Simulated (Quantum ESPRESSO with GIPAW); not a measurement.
# 27Al and 17O NMR of Al2O3 (Corundum), calculated

Aim: the magnetic shielding of every site in Al2O3 (Corundum).

**The experiment.** The 27Al shift is 16 ppm against aqueous Al3+, in “NMR spectroscopy of electroceramics – Applications to lead-free perovskite oxides” (Groszewicz, Open Ceramics 5, 100083, 2021), quoting earlier work.

Main program and level: Quantum ESPRESSO with GIPAW 8.0dev (patched build); DFT, PBEsol, plane-wave PAW (pslibrary 1.0.0 recipes), scalar-relativistic, GIPAW; a patched development version of the program.

## Step 1: Starting point

The structure is trigonal, space group R-3c (No. 167). The conventional cell has a = 4.761 Å, b = 4.761 Å, c = 12.996 Å, α = 90.00°, β = 90.00°, γ = 120.00°. Nearest to Al lie 6 O at 1.86 to 1.97 Å. Nearest to O lie 4 Al at 1.86 to 1.97 Å. Farther neighbours and most contacts between anions are not listed.

The cell is an entry of the Crystallography Open Database.

This structure had its atoms relaxed beforehand (DFT, PBEsol, plane-wave PAW (pslibrary 1.0.0 recipes), Quantum ESPRESSO with GIPAW), starting from the database entry, since shieldings follow bond lengths closely.

## Step 2: Ground state

The shielding is a linear response of the occupied states, which this run provides. It is converged far beyond what an energy needs, since the response uses the wavefunctions themselves. No empty states are asked for: the response is solved without them. The mesh has a spacing of 0.32 Å⁻¹ at most. The PAW files were made with ld1.x from the pslibrary 1.0.0 recipes, with GIPAW reconstruction switched on.

scf.in reads:

```
&control
  calculation = 'scf'
  prefix = 'x'
  outdir = './tmp/'
  pseudo_dir = './'
/
&system
  ibrav = 0
  nat = 10
  ntyp = 2
  ecutwfc = 55
  ecutrho = 330
  nbnd = 24
/
&electrons
  conv_thr = 1.0d-10
  mixing_beta = 0.7
  electron_maxstep = 100
/
ATOMIC_SPECIES
  Al 26.982 Al.pbesol-n-kjpaw_psl.1.0.0-gipaw.UPF
  O 15.999 O.pbesol-n-kjpaw_psl.1.0.0-gipaw.UPF
CELL_PARAMETERS angstrom
  2.38025000 1.37423798 4.33186667
  -2.38025000 1.37423798 4.33186667
  0.00000000 -2.74847596 4.33186667
ATOMIC_POSITIONS crystal
  Al 0.85196610 0.85196610 0.85196610
  Al 0.64803390 0.64803390 0.64803390
  Al 0.14803390 0.14803390 0.14803390
  Al 0.35196610 0.35196610 0.35196610
  O 0.05591376 0.75000000 0.44408624
  O 0.75000000 0.44408624 0.05591376
  O 0.44408624 0.05591376 0.75000000
  O 0.94408625 0.25000000 0.55591375
  O 0.25000000 0.55591375 0.94408625
  O 0.55591375 0.94408625 0.25000000
K_POINTS automatic
  5 5 5 0 0 0
```

Started as:

```bash
$ mpirun -np 4 pw.x -nk 4 -in scf.in > scf.out
```

The log of the run:

```text
using ibrav=0 with symmetry is DISCOURAGED, use correct ibrav instead

     bravais-lattice index     =            0
     lattice parameter (alat)  =       9.6947  a.u.
     unit-cell volume          =     573.7299 (a.u.)^3
     number of atoms/cell      =           10
     number of atomic types    =            2
     number of electrons       =        48.00
     number of Kohn-Sham states=           24
     kinetic-energy cutoff     =      55.0000  Ry
     charge density cutoff     =     330.0000  Ry
     scf convergence threshold =      1.0E-10
     mixing beta               =       0.7000
     number of iterations used =            8  plain     mixing
     Exchange-correlation= SLA-PW-PSX-PSC
                           (   1   4  10   8   0   0   0)
[...]
Al                3.00    26.98200     Al( 1.00)
     O                 6.00    15.99900     O ( 1.00)

     12 Sym. Ops., with inversion, found ( 6 have fractional translation)
[...]
number of k points=    19
[...]
Dense  grid:    57929 G-vectors     FFT dimensions: (  60,  60,  60)

     Smooth grid:    31635 G-vectors     FFT dimensions: (  48,  48,  48)

     Check: negative core charge=   -0.000001

     Initial potential from superposition of free atoms

     starting charge      47.9912, renormalised to      48.0000
     Starting wfcs are   40 randomized atomic wfcs

     Self-consistent Calculation

     iteration #  1     ecut=    55.00 Ry     beta= 0.70
     Davidson diagonalization with overlap
     ethr =  1.00E-02,  avg # of iterations =  1.1

     total energy              =    -400.88012214 Ry
     estimated scf accuracy    <       2.36116399 Ry

     iteration #  2     ecut=    55.00 Ry     beta= 0.70
     Davidson diagonalization with overlap
     ethr =  4.92E-03,  avg # of iterations =  4.0

     total energy              =    -402.35016616 Ry
     estimated scf accuracy    <       0.50461964 Ry

     iteration #  3     ecut=    55.00 Ry     beta= 0.70
     Davidson diagonalization with overlap
     ethr =  1.05E-03,  avg # of iterations =  3.6

     total energy              =    -402.29952973 Ry
     estimated scf accuracy    <       0.25326041 Ry

[...]
total energy              =    -402.43383287 Ry
[...]
iteration # 22     ecut=    55.00 Ry     beta= 0.70
     Davidson diagonalization with overlap
     ethr =  4.22E-12,  avg # of iterations =  1.2

     total energy              =    -402.43383287 Ry
     estimated scf accuracy    <          1.9E-09 Ry

     iteration # 23     ecut=    55.00 Ry     beta= 0.70
     Davidson diagonalization with overlap
     ethr =  3.88E-12,  avg # of iterations =  4.1

     End of self-consistent calculation
     [one-electron energies left out]

!    total energy              =    -402.43383287 Ry
     total all-electron energy =     -2840.318531 Ry
     estimated scf accuracy    <          8.4E-11 Ry

     The total energy is the sum of the following terms:
     one-electron contribution =     -34.04182545 Ry
     hartree contribution      =      53.60051490 Ry
     xc contribution           =     -56.04478276 Ry
     ewald contribution        =    -176.16639022 Ry
     one-center paw contrib.   =    -189.78134934 Ry

     convergence has been achieved in  23 iterations
[...]
JOB DONE.
```

Wall time 59 s (4 MPI ranks of Arm Neoverse V2, shared host); peak memory 0.63 GiB; 3.9 min of CPU time.

It converged in 23 cycles to an estimated accuracy of 8e-11 Ry, on 19 irreducible k-points.

## Step 3: GIPAW: job nmr

A uniform field breaks periodicity, so gipaw.x applies it as a wave of small q and takes the limit. It solves for the first-order states, builds the induced current and gets the field at each nucleus by Biot–Savart; the PAW spheres add what the smooth waves miss near the nuclei. pawproj makes the reconstruction use the PAW data sets' own projectors.

nmr.in reads:

```
&inputgipaw
  job = 'nmr'
  prefix = 'x'
  tmp_dir = './tmp/'
  restart_mode = 'from_scratch'
  verbosity = 'low'
  q_gipaw = 0.01
  spline_ps = .true.
  conv_threshold = 1.0d-11
  use_nmr_macroscopic_shape = .false.
  pawproj(1) = .true.
  pawproj(2) = .true.
/
```

Started as:

```bash
$ mpirun -np 4 gipaw.x -in nmr.in > nmr.out
```

The log of the run:

```text
[banner, memory and clock lines left out]
[a note of our patched build left out]

     Parallelizing q-star over 1 images

     IMPORTANT: XC functional enforced from input :
     Exchange-correlation= PBESOL
                           (   1   4  10   8   0   0   0)
     Any further DFT definition will be discarded
     Please, verify this is what you really want

     Check: negative core charge=   -0.000001
[...]
WARNING: some symmetry operations do not permute x, y and z, so the susceptibility and the shape term are
     wrong: all shieldings move alike (in wurtzite BN nosym gave 13 and 6 ppm more at 3 and 6 points an axis).
     Run pw.x with nosym, and raise the mesh until the susceptibility stays

     alpha_pv=     38.4145 eV

     spline_ps is .false., expect some extrapolation errors

     q-space interpolation up to    66.00 Rydberg

     GIPAW job: nmr
     NMR macroscopic correction: no
[...]
Computing the magnetic susceptibility     isolve=0    ethr=  0.1000E-10
     Starting from scratch
     k-point #    1 of    19      pool #  1    cpu time:       0.9
[...]
End of magnetic susceptibility calculation

     f-sum rule (1st term):
           -45.0718         -0.0000         -0.0000
             0.0000        -45.0718         -0.0000
             0.0000          0.0000        -45.0666

     f-sum rule (2nd term):
            -0.9932         -0.0000          0.0000
             0.0000         -0.9932          0.0000
             0.0000         -0.0000         -0.9982

     f-sum rule (should be   -46.0620):
           -46.0650         -0.0000         -0.0000
             0.0000        -46.0650         -0.0000
             0.0000          0.0000        -46.0648

[... susceptibilities left out ...]
     Contributions to the NMR chemical shifts: -------------------------------

     Macroscopic shape contribution in ppm:                    0.00
             0.0000          0.0000          0.0000
             0.0000          0.0000          0.0000
             0.0000          0.0000          0.0000

     Core contribution in ppm:

     Atom  1  Al  pos: (  0.000000  0.000000  2.158154)  core sigma:         765.91
     Atom  2  Al  pos: ( -0.000000 -0.000000  1.641564)  core sigma:         765.91
     Atom  3  Al  pos: (  0.000000  0.000000  0.374991)  core sigma:         765.91
     Atom  4  Al  pos: (  0.000000 -0.000000  0.891581)  core sigma:         765.91
     Atom  5  O   pos: ( -0.322033 -0.022035  1.055477)  core sigma:         270.50
     Atom  6  O   pos: (  0.141934  0.289906  1.055477)  core sigma:         270.50
     Atom  7  O   pos: (  0.180099 -0.267871  1.055477)  core sigma:         270.50
     Atom  8  O   pos: (  0.322033  0.022035  1.477668)  core sigma:         270.50
     Atom  9  O   pos: ( -0.141934 -0.289906  1.477668)  core sigma:         270.50
     Atom 10  O   pos: ( -0.180099  0.267871  1.477668)  core sigma:         270.50

     Bare contribution in ppm:

     Atom  1  Al  pos: (  0.000000  0.000000  2.158154)  bare sigma:         -20.50
[...]
Atom  2  Al  pos: ( -0.000000 -0.000000  1.641564)  bare sigma:         -20.50
[...]
Atom  3  Al  pos: (  0.000000  0.000000  0.374991)  bare sigma:         -20.50
[...]
Atom  4  Al  pos: (  0.000000 -0.000000  0.891581)  bare sigma:         -20.50
[...]
Atom  5  O   pos: ( -0.322033 -0.022035  1.055477)  bare sigma:          43.28
[...]
Atom  6  O   pos: (  0.141934  0.289906  1.055477)  bare sigma:          43.28
[...]
Atom  7  O   pos: (  0.180099 -0.267871  1.055477)  bare sigma:          43.28
[...]
Atom  8  O   pos: (  0.322033  0.022035  1.477668)  bare sigma:          43.28
[...]
Atom  9  O   pos: ( -0.141934 -0.289906  1.477668)  bare sigma:          43.28
[...]
Atom 10  O   pos: ( -0.180099  0.267871  1.477668)  bare sigma:          43.28
[...]
Diamagnetic contribution in ppm:

     Atom  1  Al  pos: (  0.000000  0.000000  2.158154)  dia sigma:           2.22
[...]
Atom  2  Al  pos: ( -0.000000 -0.000000  1.641564)  dia sigma:           2.22
[...]
Atom  3  Al  pos: (  0.000000  0.000000  0.374991)  dia sigma:           2.22
[...]
Atom  4  Al  pos: (  0.000000 -0.000000  0.891581)  dia sigma:           2.22
[...]
Atom  5  O   pos: ( -0.322033 -0.022035  1.055477)  dia sigma:          18.19
[...]
Atom  6  O   pos: (  0.141934  0.289906  1.055477)  dia sigma:          18.19
[...]
Atom  7  O   pos: (  0.180099 -0.267871  1.055477)  dia sigma:          18.19
[...]
Atom  8  O   pos: (  0.322033  0.022035  1.477668)  dia sigma:          18.19
[...]
Atom  9  O   pos: ( -0.141934 -0.289906  1.477668)  dia sigma:          18.19
[...]
Atom 10  O   pos: ( -0.180099  0.267871  1.477668)  dia sigma:          18.19
[...]
Paramagnetic contribution in ppm:

     Atom  1  Al  pos: (  0.000000  0.000000  2.158154)  para sigma:        -216.48
[...]
Atom  2  Al  pos: ( -0.000000 -0.000000  1.641564)  para sigma:        -216.48
[...]
Atom  3  Al  pos: (  0.000000  0.000000  0.374991)  para sigma:        -216.48
[...]
Atom  4  Al  pos: (  0.000000 -0.000000  0.891581)  para sigma:        -216.48
[...]
Atom  5  O   pos: ( -0.322033 -0.022035  1.055477)  para sigma:          33.81
[...]
Atom  6  O   pos: (  0.141934  0.289906  1.055477)  para sigma:          33.81
[...]
Atom  7  O   pos: (  0.180099 -0.267871  1.055477)  para sigma:          33.81
[...]
Atom  8  O   pos: (  0.322033  0.022035  1.477668)  para sigma:          33.81
[...]
Atom  9  O   pos: ( -0.141934 -0.289906  1.477668)  para sigma:          33.81
[...]
Atom 10  O   pos: ( -0.180099  0.267871  1.477668)  para sigma:          33.81
[...]
Paramagnetic US occ-occ contribution in ppm:

     Atom  1  Al  pos: (  0.000000  0.000000  2.158154)  para_oo sigma:          -0.87
[...]
Atom  2  Al  pos: ( -0.000000 -0.000000  1.641564)  para_oo sigma:          -0.87
[...]
Atom  3  Al  pos: (  0.000000  0.000000  0.374991)  para_oo sigma:          -0.87
[...]
Atom  4  Al  pos: (  0.000000 -0.000000  0.891581)  para_oo sigma:          -0.87
[...]
Atom  5  O   pos: ( -0.322033 -0.022035  1.055477)  para_oo sigma:          -0.74
[...]
Atom  6  O   pos: (  0.141934  0.289906  1.055477)  para_oo sigma:          -0.74
[...]
Atom  7  O   pos: (  0.180099 -0.267871  1.055477)  para_oo sigma:          -0.74
[...]
Atom  8  O   pos: (  0.322033  0.022035  1.477668)  para_oo sigma:          -0.74
[...]
Atom  9  O   pos: ( -0.141934 -0.289906  1.477668)  para_oo sigma:          -0.74
[...]
Atom 10  O   pos: ( -0.180099  0.267871  1.477668)  para_oo sigma:          -0.74
[...]
Paramagnetic US L_R Q_R contribution in ppm:

     Atom  1  Al  pos: (  0.000000  0.000000  2.158154)  para_lq sigma:           0.08
[...]
Atom  2  Al  pos: ( -0.000000 -0.000000  1.641564)  para_lq sigma:           0.08
[...]
Atom  3  Al  pos: (  0.000000  0.000000  0.374991)  para_lq sigma:           0.08
[...]
Atom  4  Al  pos: (  0.000000 -0.000000  0.891581)  para_lq sigma:           0.08
[...]
Atom  5  O   pos: ( -0.322033 -0.022035  1.055477)  para_lq sigma:        -203.45
[...]
Atom  6  O   pos: (  0.141934  0.289906  1.055477)  para_lq sigma:        -203.45
[...]
Atom  7  O   pos: (  0.180099 -0.267871  1.055477)  para_lq sigma:        -203.45
[...]
Atom  8  O   pos: (  0.322033  0.022035  1.477668)  para_lq sigma:        -203.45
[...]
Atom  9  O   pos: ( -0.141934 -0.289906  1.477668)  para_lq sigma:        -203.45
[...]
Atom 10  O   pos: ( -0.180099  0.267871  1.477668)  para_lq sigma:        -203.45
[...]
Total NMR chemical shifts in ppm: ---------------------------------------
     (adopting the Simpson convention for anisotropy and asymmetry)-----------

     Atom  1  Al  pos: (  0.000000  0.000000  2.158154)  Total sigma:         530.36
           534.2757          2.0974          0.0000
            -2.0974        534.2757         -0.0000
             0.0000         -0.0000        522.5234

     Al      1    anisotropy:    -11.75    eta:    0.0000
[...]
Atom  2  Al  pos: ( -0.000000 -0.000000  1.641564)  Total sigma:         530.36
[... its tensor is left out ...]
     Atom  3  Al  pos: (  0.000000  0.000000  0.374991)  Total sigma:         530.36
[... its tensor is left out ...]
     Atom  4  Al  pos: (  0.000000 -0.000000  0.891581)  Total sigma:         530.36
[... its tensor is left out ...]
     Atom  5  O   pos: ( -0.322033 -0.022035  1.055477)  Total sigma:         161.59
           160.1336          2.4297         -1.7099
             2.4297        162.9391          0.9872
            -0.7733          0.4465        161.6966

     O       5    anisotropy:     -5.16    eta:    0.6007
[...]
Atom  6  O   pos: (  0.141934  0.289906  1.055477)  Total sigma:         161.59
[... its tensor is left out ...]
     Atom  7  O   pos: (  0.180099 -0.267871  1.055477)  Total sigma:         161.59
[... its tensor is left out ...]
     Atom  8  O   pos: (  0.322033  0.022035  1.477668)  Total sigma:         161.59
[... its tensor is left out ...]
     Atom  9  O   pos: ( -0.141934 -0.289906  1.477668)  Total sigma:         161.59
[... its tensor is left out ...]
     Atom 10  O   pos: ( -0.180099  0.267871  1.477668)  Total sigma:         161.59
[... its tensor is left out ...]
```

The job ended after 5.3 min (4 MPI ranks; peak memory 0.36 GiB).

The f-sum rule is met to 0.0030 of 46.1 (0.007 %). Converged shieldings require that this miss be small, but a small miss does not prove them. gipaw.x warns that with these symmetry operations the susceptibility and the shape term are unreliable; the other terms are not touched.

From the symmetric part of each tensor, with principal values σ11 ≤ σ22 ≤ σ33: σ_iso is their mean, the span is σ33 − σ11 and the skew 3(σ_iso − σ22)/span. (gipaw.x prints an anisotropy in another convention.)

| site | atom no. | atoms in cell | σ_iso (ppm) | span (ppm) | skew |
| --- | --- | --- | --- | --- | --- |
| Al | 1 | 4 | 530.4 | 11.8 | -1.00 |
| O | 5 | 6 | 161.6 | 6.2 | -0.33 |

The macroscopic shape term is switched off. For a spherical sample the valence susceptibility of this run would add about 10 ppm to every site, a rough estimate, since the susceptibility converges slowly and lacks part of the PAW terms, above all in hexagonal and trigonal cells. Differences within the crystal don't depend on it, but shieldings of different compounds can't be compared to better than a few ppm without it.

An axis of order three or more runs through Al, so two principal values coincide and the skew is ±1. In this run the largest span is that of Al (site symmetry 3), with principal values 522.5, 534.3 and 534.3 ppm.

27Al and 17O also have a quadrupolar coupling here. It is not given: on PAW files the efg job of this gipaw.x leaves out the augmentation charge of neighbouring atoms and can miss by tens of per cent.

## Step 4: Sites, surroundings and shifts

Covalently bonded atoms count as neighbours within 1.18 times the sum of their radii. Otherwise a cation's neighbours lie within 1.2 times its shortest bond (1.3 for large cations, each anion's radius taken off where they differ), and an anion's are the cations that count it.

| site | atom no. | atoms in cell | surroundings | bonds (Å) | σ_iso (ppm) |
| --- | --- | --- | --- | --- | --- |
| Al | 1 | 4 | AlO6 | 1.86 to 1.97 | 530.4 |
| O | 5 | 6 | bound to Al4 | 1.86 to 1.97 | 161.6 |

## Step 5: Against experiment

Without a fitted line the measured shift still tests the calculation: for an exact theory σ + δ is one number for all compounds of a nucleus, up to the shape term, which is left out of σ and differs by some ppm between compounds.

| nucleus, site | σ_iso (ppm) | measured δ (ppm) | σ + δ (ppm) | σ + δ of other compounds, same level |
| --- | --- | --- | --- | --- |
| 27Al, Al | 530.4 | 16 | 546.4 | AlPO4 552.3 |

## Step 6: Summary of results

```yaml
27al_shielding_without_shape_term: 530.4 ppm
17o_shielding_without_shape_term: 161.6 ppm
```

**Reading.** 27Al has one site (AlO6), with isotropic shielding 530.4 ppm (shape term left out). A shift needs a reference, δ = σ_ref − σ, fixed on measured compounds; for 27Al of this kind at this level too few were at hand, or they scattered too widely about a line, so none is given. For 27Al, σ + δ is 546.4 ppm here and 552.3 ppm in AlPO4: with that reference and slope one the shift would be off by +6.0 ppm. No sound run at another cutoff or mesh is at hand, so convergence rests on the f-sum rule and on experience with these files. This build of gipaw.x prints that it is not audited and that its numbers are no references by themselves. It also reports spline_ps as false although the input sets it; why was not traced. pw.x warned of eigenvalues not converged in some cycles of 3 ground-state runs, which then met the threshold.

[Banner, clock, file and message-heading lines were taken out of the pw.x and gipaw.x logs.]

[Logs are printed without paths, hosts, clocks, repeated set-up lines and the standing remarks that a program may print on its own settings, such as how far it seeks lower states.]

[Hosts, paths, dates, database ids (printed as entryN), source tags and the programs' standing remarks are cut or masked in the printed files.]

[Where no reference line passes its bar on scatter, no shift is given, so a measured shift of this compound may stand uncompared.]
